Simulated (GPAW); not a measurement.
# Calculated records

```json
{"subject": "NaCl: optical spectrum from first principles", "lattice_ang": [[2.86, 0.0, 0.0], [0.0, 2.86, 0.0], [0.0, 0.0, 2.86]], "atoms": [["Cl", 0.5, 0.5, 0.5], ["Na", 0.0, 0.0, 0.0]], "method": "DFT, RPBE, plane-wave PAW (GPAW data sets), scalar-relativistic, RPA, optical limit (and 2 further levels or steps)", "program": "GPAW 26.7.0", "settings_of_one_run": "response mesh 12×12×12, line width 0.1 eV, local field cutoff 80 eV, cutoff 400 eV, RPA kernel", "cost": "3 runs, 21 s in all on 1 thread of Arm Neoverse V1, shared host (the runs of this entry)", "notes": "Excitons and phonon-assisted transitions are missing; RPBE gaps are as a rule too small, which pulls the onset down and ε∞ up. Distinct maxima of Im ε, read by a parabola through the highest points, lie at 10.26 eV (6.9), 11.15 eV (6.8), 13.87 eV (5.9) and 19.69 eV (6.2).", "results": {"electronic_dielectric_constant_eps_infinity_mean_over_x_y_and_z_by_symmetry_where_fewer_were_run_rpa": "3.02", "main_peak_of_im_epsilon_first_axis": "10.3 eV"}}
```

[Machine, clock and banner lines and Python warnings are left out of the logs.]

[Logs are printed without paths, hosts, clocks, repeated set-up lines and the standing remarks that a program may print on its own settings, such as how far it seeks lower states.]

[Hosts, paths, dates, database ids (printed as entryN), source tags and the programs' standing remarks are cut or masked in the printed files.]
